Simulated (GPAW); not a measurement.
# A GW chain in GPAW: Bi2Te3 (Tellurobismuthite), part 2 of 2

How does a plane-wave GW calculation on Bi2Te3 (Tellurobismuthite) run from the first input to the gap?

GPAW 26.7.0; LDA and many-body steps on it, plane waves. Known limits of the many-body steps: not at the basis limit; model gap, bands may invert with spin-orbit coupling; no spin-orbit coupling.

So far. Step 3 (Bands along the symmetry lines): The gap is 0.182 eV, as in the run before at this level. Step 4 (Empty states on the mesh, 4×4×4 mesh, 580 bands): On this mesh the gap is 0.182 eV.

**5. Screening and self-energy, 4×4×4 mesh, 93 bands, screening to 39 eV**

Now the one-shot GW correction: screening in the RPA, then the self-energy of the levels asked for.

This step: G0W0 on LDA, plane waves, PAW.

run.py reads:

```python
import json
import numpy as np
from gpaw.mpi import world
from gpaw.response.g0w0 import G0W0

gw = G0W0('full.gpw',
    filename='gw',
    kpts=[0],
    bands=(22, 26),
    ecut=39,
    nbands=93,
    integrate_gamma='WS',
    ppa=True)
gw.calculate()
res = {mode: {k: v for k, v in r.items() if k != 'sigma_eskwn'}
       for mode, r in gw.all_results.items()}

if world.rank == 0:
    with open('result.json', 'w') as f:
        json.dump(res, f, default=lambda x: x.tolist())
```

Started as:

```bash
$ mpirun -n 4 gpaw python run.py
```

Numbers of over 12 decimals in the logs are rounded to 6 here.

Output:

```text
Using integrator: PointIntegrator
FrequencyGridDescriptor(from 0.000+0.000j to 0.000+27.211j eV, 2 points)
Nonperiodic BCs:  [False False False]
Using integrator: PointIntegrator
FrequencyGridDescriptor(from 0.000+0.000j to 0.000+27.211j eV, 2 points)
Nonperiodic BCs:  [False False False]
  ___  _ _ _
 |   || | | |
 | | || | | |
 |__ ||_____|
 |___|

BZ k-points: Symmetries present (total): 12

  [... matrices ...]
64 k-points: 4 x 4 x 4 Monkhorst-Pack grid + [1/8,1/8,1/8]
13 k-points in the irreducible part of the Brillouin zone
       k-points in crystal coordinates                weights
   0:     0.00000000    0.00000000    0.00000000          1/64
   1:     0.25000000    0.00000000   -0.25000000          6/64
   2:     0.25000000    0.00000000    0.00000000          6/64
   3:     0.25000000    0.25000000   -0.25000000          6/64
   4:     0.25000000    0.25000000    0.00000000          6/64
   5:     0.25000000    0.25000000    0.25000000          2/64
   6:     0.50000000    0.00000000    0.00000000          3/64
   7:     0.50000000    0.25000000   -0.25000000          6/64
   8:     0.50000000    0.25000000    0.00000000         12/64
   9:     0.50000000    0.25000000    0.25000000          6/64
          ...
  12:     0.50000000    0.50000000    0.50000000          1/64

Distributing spins, k-points and bands (1 x 1 x 4) over 4 processes
Number of blocks: 1

Quasi particle states:
k-points (IBZ indices): [0]
Band range: (22, 26)
  [... matrices ...]
Computational parameters:
Plane wave cut-off: 39 eV
Number of bands: 93
Coulomb cutoff: None
Broadening: 0.1 eV

fxc modes: GW
Kernel: RPA
Using Godby-Needs plasmon-pole approximation:
  Fitting energy: i*E0, E0 = 1.000 Hartree
Summing all q:

Calculating screened Coulomb potential
No Coulomb truncation
FrequencyGridDescriptor(from 0.000+0.000j to 0.000+27.211j eV, 2 points)
Removing empty qpoint cache files...

Calculating chi0 body with:
    Ground state adapter containing:
    Number of spins: 1
    Number of kpoints: 64
    Number of irreducible kpoints: 13
    Number of completely occupied states: 24
    Number of partially occupied states: 24
    Occupied states memory: 57.6650390625 M / cpu

    Linear response parametrization:
    q_c: [0.0, 0.0, 0.0]
    Number of frequency points: 2
    Planewave cutoff: 39.0
    Number of bands: 93
    Number of planewaves: 95
    Broadening (eta): 1e-06
    comm.size: 4
    kncomm.size: 4
    blockcomm.size: 1

    Memory estimate of potentially large arrays:
        chi0_wGG: 0.275421 M / cpu
Integrating chi0 body.

Symmetries of q_c:
    Direct symmetries (Uq -> q): 12
    Indirect symmetries (TUq -> q): 0
In total 12 allowed symmetries.

  [... matrices ...]
13 groups of equivalent kpoints. 79.6875% reduction.

Integral kind: response function
Integrating chi0 head and wings.

Symmetries of q_c:
    Direct symmetries (Uq -> q): 12
    Indirect symmetries (TUq -> q): 0
In total 12 allowed symmetries.

  [... matrices ...]
13 groups of equivalent kpoints. 79.6875% reduction.

Integral kind: response function wings

Calculating chi0 body with:
    Ground state adapter containing:
    Number of spins: 1
    Number of kpoints: 64
    Number of irreducible kpoints: 13
    Number of completely occupied states: 24
    Number of partially occupied states: 24
    Occupied states memory: 57.6650390625 M / cpu

[... the further q-points ...]

Results:
f:      Occupation numbers
eps:     KS-eigenvalues [eV]
vxc:     KS vxc [eV]
exx:     Exact exchange [eV]
sigma:   Self-energies [eV]
dsigma:  Self-energy derivatives
Z:       Renormalization factors
qp:      QP-energies [eV]

k-point 0 (0): (0.000, 0.000, 0.000)                GW
band       f     eps     vxc     exx   sigma  dsigma       Z      qp
                                                                   GW
  22   1.000   4.805 -14.255 -15.287   1.711  -0.283   0.779   5.333
  23   1.000   5.661 -14.710 -14.564   0.827  -0.270   0.788   6.427
  24   0.000   5.844 -13.244 -10.083  -2.120  -0.255   0.797   6.673
  25   0.000   6.267 -13.244 -10.110  -2.138  -0.264   0.791   7.055
```

Run time: 12 min. Hardware: 4 MPI ranks of Arm Neoverse V1, shared host; peak memory 5.9 GiB.

Numbers from this step:

- G0W0 gap on the points computed: 0.2454 eV
- least direct G0W0 gap on the computed points: 0.2454 eV
- Z at the valence top: 0.7876
- Z at the conduction bottom: 0.7965
- starting gap on the mesh: 0.1822 eV
- k of the valence top: 0, 0, 0
- k of the conduction bottom: 0, 0, 0

The gap on the mesh goes from 0.18 eV to 0.25 eV, a correction of +0.06 eV.

Limits: finite bands, cutoff and mesh; model gap, bands may invert with spin-orbit coupling; no spin-orbit coupling. v1 is the top filled band, c1 the lowest empty one. Levels before and after the correction, in eV, zero at the valence-band top of each column:

```tsv
	conduction bottom	valence top
Kohn-Sham	0.18	0.00
G0W0	0.25	0.00
```

```tsv
	level	energy (eV)
Kohn-Sham	Γ v2	-0.857
Kohn-Sham	Γ v1	0.000
Kohn-Sham	Γ c1	0.182
Kohn-Sham	Γ c2	0.606
G0W0	Γ v2	-1.094
G0W0	Γ v1	0.000
G0W0	Γ c1	0.245
G0W0	Γ c2	0.628
```

**6. Where the time went**

Times are wall times on 4 MPI ranks of Arm Neoverse V1, shared host, good to a factor of about two.

```tsv
step	time	share	memory (GiB)
ground state	1.8 min	8 %	1.3
bands along the symmetry lines	1.9 min	9 %	1.8
empty states on the mesh	5 min	24 %	6.2
screening and self-energy	12 min	59 %	5.9
```

**7. Results**

| Item | Value |
| --- | --- |
| LDA gap | 0.18 eV, direct |
| G0W0 gap on the mesh | 0.25 eV |
| GW settings | 4×4×4 mesh, 93 bands, screening to 39 eV, Godby-Needs plasmon pole |
| known limits | not at the basis limit; model gap, bands may invert with spin-orbit coupling; no spin-orbit coupling |

**Reading.** G0W0 moves the gap on the mesh from 0.18 eV to 0.25 eV (+0.06 eV), with Z of 0.79 and 0.80 at the edges. Only 1 of the mesh's irreducible points was corrected, so a valley elsewhere could overtake. The dearest step here is «screening and self-energy». Against experiment, by G0W0@LDA: the gap of 0.25 eV lies +0.08 eV from the measured 170 meV (kind not stated, quoted 2014); the gap of 0.25 eV lies +0.11 eV from the measured 0.14 eV (indirect, 300 K, 2024); the direct gap of 0.25 eV lies +0.07 eV from the measured 175 ± 10 meV (direct, quoted 2023); the gap of 0.25 eV lies +0.10 eV from the measured 145 meV (indirect, 300 K, on BaF2 (111), 2014); the gap of 0.25 eV lies +0.12 eV from the measured 130 meV (kind not stated, quoted 2014). An exciton line or allowed optical edge lies below the quasiparticle gap by the binding energy; a forbidden edge can push the onset above it. The calculation has static nuclei and no excitons; a measured gap holds zero-point and thermal motion, which mostly lowers it. With atoms this heavy the missing spin-orbit coupling can matter too. Bands and cutoff are finite, so the gap is not at the basis limit. The miss can reach some tenths of an eV and take either sign; the mesh is an error of its own. These stock PAW sets were not made for GW; the filled d or f shell of Te lies in the frozen core, which bears on start and correction. In the G0W0 run levels were corrected at 1 k point alone, so a gap called «on the mesh» is the least over those, and an edge elsewhere would be missed. Mesh or cutoff lie under what a gap needs, so these runs test behaviour and cost; their gaps are not to be quoted. Where an edge is built on 6p states of lead, bismuth or thallium, scalar-relativistic gaps usually stand too wide, by a few tenths to over one eV. With atoms this heavy and so narrow a gap, spin-orbit coupling can invert the bands. These scalar-relativistic gaps are then model values, not to be set against experiment, and a spin-orbit change taken from DFT can't simply be added.

[Paths, hosts, dates, memory and timing lines, banners, echoed tables and standing remarks are left out of the program output.]

[Logs are printed without paths, hosts, clocks, repeated set-up lines and the standing remarks that a program may print on its own settings, such as how far it seeks lower states.]

[Runs of the session that timed out or met a known fault of the program may be left out.]

[Hosts, paths, dates, database ids (printed as entryN), source tags and the programs' standing remarks are cut or masked in the printed files.]
